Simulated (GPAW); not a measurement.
An input for GPAW 26.7.0 (BiOCl (P4/nmm)):

```python
import json
import numpy as np
from gpaw.mpi import world
from gpaw.response.g0w0 import G0W0

gw = G0W0('full.gpw',
    filename='gw',
    kpts=[0, 1, 7],
    bands=(26, 30),
    ecut=150,
    nbands=462,
    integrate_gamma='WS',
    frequencies={'type': 'nonlinear', 'domega0': 0.1, 'omega2': 15.0},
    eta=0.1,
    nblocksmax=True)
gw.calculate()
res = {mode: {k: v for k, v in r.items() if k != 'sigma_eskwn'}
       for mode, r in gw.all_results.items()}

if world.rank == 0:
    with open('result.json', 'w') as f:
        json.dump(res, f, default=lambda x: x.tolist())
```

```sh
mpirun -n 4 gpaw python run.py
```

The stored states that it reads are on a 4×4×2 mesh. It takes space group P4/nmm (No. 129, tetragonal). The conventional cell has a = 3.886 Å, b = 3.886 Å, c = 7.349 Å, α = 90.00°, β = 90.00°, γ = 90.00°. Nearest to Bi lie 4 O at 2.31 Å and 4 Cl at 3.06 Å. Nearest to Cl lie 4 Bi at 3.06 Å. O has 4 Bi at 2.31 Å nearest. Farther neighbours and most contacts between anions are not listed.

Estimate wall time and host memory on 4 MPI ranks of Arm Neoverse V2, shared host.

It took 21 min; on shared hardware allow 10 min to 41 min. Peak host memory was 6.9 GiB.

The screening grows as filled bands × empty bands × pairs of k points, times the square of the screening basis for the matrix.

[Paths, hosts, dates, memory and timing lines, banners, echoed tables and standing remarks are left out of the program output.]

[Logs are printed without paths, hosts, clocks, repeated set-up lines and the standing remarks that a program may print on its own settings, such as how far it seeks lower states.]

[Runs of the session that timed out or met a known fault of the program may be left out.]

[Hosts, paths, dates, database ids (printed as entryN), source tags and the programs' standing remarks are cut or masked in the printed files.]
